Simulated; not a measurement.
## SiC with a Si vacancy: unfolded bands

How much of the parent's band structure survives the defect in SiC with a Si vacancy?

Program: an electronic-structure code. Level of theory: DFT, LDA, plane-wave PAW, default files, scalar-relativistic. Results are calculated unless marked as measured.

Most raw output is cut from this account.

### Step 1. The host crystal

The structure is cubic, space group F-43m (No. 216). The conventional cell has a = 4.358 Å, b = 4.358 Å, c = 4.358 Å, α = 90.00°, β = 90.00°, γ = 90.00°. Si has 4 C at 1.89 Å nearest. C has 4 Si at 1.89 Å nearest. Farther neighbours are not listed.

### Step 2. The host crystal

The perfect host is the reference for the supercell.

Input file input.yaml:

```yaml
crystal:
  lattice:
    - [0.0, 2.179, 2.179]
    - [2.179, 0.0, 2.179]
    - [2.179, 2.179, 0.0]
  atoms:
    - { symbol: Si, position: [0.0, 0.0, 0.0] }
    - { symbol: C, position: [0.75, 0.75, 0.75] }
kpoints:
  mp_grid: { grid: [16, 16, 16] }
  band_path:
    path:
      - [[0.0, 0.0, 0.0], [-0.5, -0.5, 0.0], [-0.375, -0.375, 0.25]]
      - [[-0.375, 0.0, 0.375], [0.0, 0.0, 0.0], [0.0, 0.0, 0.5], [-0.5, -0.25, 0.25], [-0.5, -0.5, 0.0]]
    npoints: 11
scf:
  occupations: { method: fermi_dirac, width: 0.05 }
  n_extra_bands: 12
hamiltonian:
  xc: lda
  pseudopotentials: { kind: paw }
output:
  forces: true
  stress: true
  dos:
    projected: true
    de: 0.05
    e_range: [-30, 12]
    nscf_kmesh: { grid: [22, 22, 22] }
  fatbands: true
```

Run with:

```bash
> dft run input.yaml --threads 4 --pin off --max-ram 10240MiB --backend cpu --events-out ev --progress --plain --runs-dir out
```

Run time: 3.8 s. Hardware: 4 threads of Arm Neoverse V1, shared host; peak memory 0.32 GiB; 14 s of CPU time.

This step gave:

- free energy: -852.1950 eV
- Fermi energy: 9.948 eV
- symmetry operations: 24
- pressure: -4.427 GPa
- gap on the k-mesh: 1.317 eV
- zero of energy: valence-band maximum
- share of occupied states in no projected shell: 0.0089 of the occupied states in the window
- gap on the path: 1.317 eV
- least direct gap on the path: 4.510 eV
- valence top on path: 0 eV

Electronic bands along the path, in eV, zero at the valence-band maximum; v1 is the highest filled band, c1 the lowest empty one:

| point | v4 | v3 | v2 | v1 | c1 | c2 |
| --- | --- | --- | --- | --- | --- | --- |
| Γ | -15.32 | 0.00 | 0.00 | 0.00 | 6.27 | 7.20 |
| 0.55 of the way | -13.42 | -3.75 | -2.14 | -2.14 | 3.57 | 5.89 |
| X | -10.22 | -7.82 | -3.19 | -3.19 | 1.32 | 4.19 |
| 0.45 of the way | -10.17 | -7.68 | -4.09 | -3.07 | 1.96 | 5.01 |
| U | -10.21 | -7.29 | -5.57 | -2.60 | 3.04 | 7.65 |
| jump to K | -10.21 | -7.29 | -5.57 | -2.60 | 3.04 | 7.65 |
| 0.45 of the way | -13.21 | -4.88 | -3.34 | -0.69 | 6.38 | 8.01 |
| Γ | -15.32 | 0.00 | 0.00 | 0.00 | 6.27 | 7.20 |
| 0.45 of the way | -14.32 | -3.74 | -0.53 | -0.53 | 6.03 | 7.82 |
| L | -11.70 | -8.55 | -1.06 | -1.06 | 5.38 | 7.14 |
| 0.55 of the way | -10.93 | -7.72 | -4.01 | -2.49 | 5.11 | 7.35 |
| W | -9.97 | -7.04 | -5.02 | -4.71 | 5.14 | 9.33 |
| 0.45 of the way | -10.08 | -7.45 | -4.21 | -4.16 | 3.26 | 6.16 |
| X | -10.22 | -7.82 | -3.19 | -3.19 | 1.32 | 4.19 |

Of the projections kept (Si s, Si p, C s, C p, not projected), the largest for each band there; the rest of the weight can lie on other orbitals:

| point | v4 | v3 | v2 | v1 | c1 | c2 |
| --- | --- | --- | --- | --- | --- | --- |
| Γ | Si s 0.58 | C p 0.91 | C p 0.91 | C p 0.91 | C s 0.51 | Si p 0.94 |
| X | C s 0.58 | C p 0.60 | C p 0.63 | C p 0.63 | Si p 0.52 | not projected 0.39 |
| U | C s 0.59 | C p 0.53 | C p 0.54 | C p 0.66 | Si p 0.41 | not projected 0.44 |
| K | C s 0.59 | C p 0.53 | C p 0.54 | C p 0.66 | Si p 0.41 | not projected 0.44 |
| Γ | Si s 0.58 | C p 0.91 | C p 0.91 | C p 0.91 | C s 0.51 | Si p 0.94 |
| L | C s 0.50 | C p 0.49 | C p 0.79 | C p 0.79 | C s 0.40 | Si p 0.65 |

Recipe: projected DOS times atomic cross section and asymmetry factor (unpolarised light, 54.7° from the beam), occupied states only, Fermi edge at 300 K, a Lorentzian width of 0.2 eV growing by 0.08 eV per eV of binding energy, and a resolution of 0.1 eV. Curves are cut 10 eV under the photon energy, above any shell that the free atom's threshold puts out of reach, or at the lower edge of the window: 11.2 eV at 21.2 eV, 16.8 eV at 150 eV, 16.8 eV at 1486.7 eV, 16.8 eV at 8047.8 eV and 16.8 eV at 9251.7 eV. Matrix elements of the solid and inelastic losses aren't modelled, nor non-dipole terms, which matter above 3 keV.

How the area divides among the shells (%):

```csv
shell,21.2 eV,150 eV,1486.7 eV,8047.8 eV,9251.7 eV
Si 3s,0.7,12.7,45.8,69.8,71.1
Si 3p,2.3,23.9,17.1,5.4,4.9
C 2s,3.3,32.6,33.6,24.3,23.6
C 2p,93.7,30.8,3.5,0.5,0.4
```

Cross sections used, in Mb an electron:

```
shell  21.2 eV  150 eV  1486.7 eV  8047.8 eV  9251.7 eV
Si 3s     0.13   0.041     5.3e-4     7.1e-6     4.8e-6
Si 3p     0.15   0.034     8.8e-5     2.4e-7     1.4e-7
 C 2s     0.58   0.084     3.1e-4     2.0e-6     1.3e-6
 C 2p      2.7   0.024     9.8e-6     1.2e-8     6.5e-9
```

At this lattice the functional leaves a pressure of -4.4 GPa, which narrows the bands against the functional's own equilibrium.

### Step 3. Relaxation

System of this step: Si7C8. The cell holds 15 atoms: 7 Si and 8 C. Its edges and angles: a = 6.163 Å, b = 6.163 Å, c = 6.163 Å, α = 60.0°, β = 120.0°, γ = 120.0°. It derives from SiC. How the cell was made: vacancy; removed: Si. Nearest the centre at fractional (0.000, 0.000, 0.500): C8 at 1.89 Å, C9 at 1.89 Å, C13 at 1.89 Å, C11 at 1.89 Å, Si6 at 3.08 Å, Si1 at 3.08 Å, Si4 at 3.08 Å, Si3 at 3.08 Å.

Atoms near a foreign or missing neighbour move off the ideal sites, so they are relaxed first.

Input file input.yaml:

```yaml
crystal:
  lattice:
    - [0.0, -4.358, -4.358]
    - [4.358, 4.358, 0.0]
    - [4.358, 0.0, 4.358]
  atoms:
    - { symbol: Si, position: [0.5, 0.0, 0.0] }
    - { symbol: Si, position: [0.5, 0.5, 0.0] }
    - { symbol: Si, position: [0.5, 0.0, 0.5] }
    - { symbol: Si, position: [0.5, 0.5, 0.5] }
    - { symbol: Si, position: [0.0, 0.0, 0.0] }
    - { symbol: Si, position: [0.0, 0.5, 0.0] }
    - { symbol: Si, position: [0.0, 0.5, 0.5] }
    - { symbol: C, position: [0.125, 0.375, 0.375] }
    - { symbol: C, position: [0.125, 0.875, 0.375] }
    - { symbol: C, position: [0.125, 0.375, 0.875] }
    - { symbol: C, position: [0.125, 0.875, 0.875] }
    - { symbol: C, position: [0.625, 0.375, 0.375] }
    - { symbol: C, position: [0.625, 0.875, 0.375] }
    - { symbol: C, position: [0.625, 0.375, 0.875] }
    - { symbol: C, position: [0.625, 0.875, 0.875] }
kpoints:
  mp_grid: { grid: [6, 6, 6] }
scf:
  occupations: { method: fermi_dirac, width: 0.05 }
  n_extra_bands: 17
hamiltonian:
  xc: lda
  pseudopotentials: { kind: paw }
output:
  forces: true
relax:
  f_tol: 0.04
  max_steps: 40
```

Wall time 9.5 s (4 threads); peak memory 0.48 GiB.

The steps of the relaxation:

```csv
step,energy less that of the first step (eV),largest force component (eV/Å)
1,0.0000,1.0507
2,-0.6553,0.3913
3,-0.7516,0.1253
4,-0.7531,0.0024
5,-0.7531,0.0024
```

Forces are held to the 24 operations that the run works with; a distortion that breaks them can't arise in this run.

The atoms that moved most (Å):

| atom | dx | dy | dz | length |
| --- | --- | --- | --- | --- |
| C11 | 0.103 | -0.103 | 0.103 | 0.179 |
| C8 | 0.103 | 0.103 | -0.103 | 0.179 |
| C9 | -0.103 | -0.103 | -0.103 | 0.179 |
| C13 | -0.103 | 0.103 | 0.103 | 0.179 |
| Si7 | 0.000 | 0.000 | 0.029 | 0.029 |
| Si1 | 0.000 | 0.000 | -0.029 | 0.029 |
| Si3 | 0.029 | 0.000 | 0.000 | 0.029 |
| Si5 | 0.000 | 0.029 | 0.000 | 0.029 |

Numbers from this step:

* free energy: -6201.6864 eV
* energy at zero smearing: -6201.6776 eV
* smearing term TS: 0.01767 eV
* Fermi energy: 8.814 eV

The relaxation ends 50 meV an atom lower, with a largest force component of 0.0024 eV/Å.

(Continued in part 2 of 2.)

[Logs are printed without paths, hosts, clocks, repeated set-up lines and the standing remarks that a program may print on its own settings, such as how far it seeks lower states.]

[Hosts, paths, dates, database ids (printed as entryN), source tags and the programs' standing remarks are cut or masked in the printed files.]

[Maps of the electrostatic potential energy from the program leave out the sawtooth potential of an applied field or a dipole correction, so their vacuum need not be flat; work functions include it.]
